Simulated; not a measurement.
## Magnetic state of GdSi3Ir from several starts: cost of one run

LDA with U = 3.6 eV on Gd f; plane-wave spin-polarised DFT, collinear, default PAW files, self-consistent single point. The cell holds 10 atoms.

The cell is doubled to 10 atoms to hold this order.

Contents of input.yaml:

```yaml
crystal:
  lattice:
    - [-2.105857, 2.105857, 4.913499]
    - [2.105857, -2.105857, 4.913499]
    - [4.211714, 4.211714, -9.826998]
  atoms:
    - { symbol: Gd, position: [0.00066, 0.00066, 0.0], spin: 7.0 }
    - { symbol: Gd, position: [0.00066, 0.00066, 0.5], spin: -7.0 }
    - { symbol: Si, position: [0.584823, 0.584823, 0.0] }
    - { symbol: Si, position: [0.584823, 0.584823, 0.5] }
    - { symbol: Si, position: [0.234945, 0.734945, 0.25] }
    - { symbol: Si, position: [0.234945, 0.734945, 0.75] }
    - { symbol: Si, position: [0.734945, 0.234945, 0.25] }
    - { symbol: Si, position: [0.734945, 0.234945, 0.75] }
    - { symbol: Ir, position: [0.346152, 0.346152, 0.0] }
    - { symbol: Ir, position: [0.346152, 0.346152, 0.5] }
magnetization:
  spin_polarized: true
kpoints:
  mp_grid: { grid: [16, 16, 8] }
hamiltonian:
  xc: lda
  hubbard:
    sites: [{ species: Gd, l: f, u_eff: 3.6 }]
    projectors: ortho-atomic
scf:
  occupations: { method: fermi_dirac, width: 0.15 }
checkpoint:
  write: ground.run
  compress: false
  write_wavefunctions: false
  write_every: 100000
```

Command:

```bash
$ dft run input.yaml --threads 4 --pin off --max-ram 8192MiB --backend cpu --events-out ev --progress --plain --runs-dir out
```

The cutoff in use is 420 eV. For reference, a run of the same kind (5 atoms, 349 k-points, 34 bands, 1,669 plane waves and two spins; 11 SCF cycles) took 69 s and 1.9 GiB on the same hardware.

Q: Estimate wall time and peak memory on 4 threads of Arm Neoverse V2, shared host.

A cutoff of 420 eV is a sphere of radius 10.5 Å⁻¹, so a cell of 174 Å³ holds about V·G³/6π² = 3,407 plane waves. Symmetry cuts the 16×16×8 mesh from 2048 to 333 points. The run has 333 k-points, 66 bands, 3,391 plane waves and two spins. Taking the work of a cycle as k-points × spins × bands × plane waves, that is 3.8 times the reference, or 4.3 min at the reference's 11 cycles. The run needed as many. One copy of the wavefunctions takes 2.2 GiB at 16 bytes a coefficient, against 0.59 GiB in the reference; grids, projectors and work arrays come on top. Measured: about 2.3 min, with a peak of 5.2 GiB. The run was quicker than this simple count says.

[Logs and program files are shortened in this print: banners, set-up blocks, solver, clock and traceback lines can be left out without a mark of their own.]

[Logs are printed without paths, hosts, clocks, repeated set-up lines and the standing remarks that a program may print on its own settings, such as how far it seeks lower states.]

[Hosts, paths, dates, database ids (printed as entryN), source tags and the programs' standing remarks are cut or masked in the printed files.]

[Where a cell is said to come from a database of computed structures, the database is the Materials Project.]
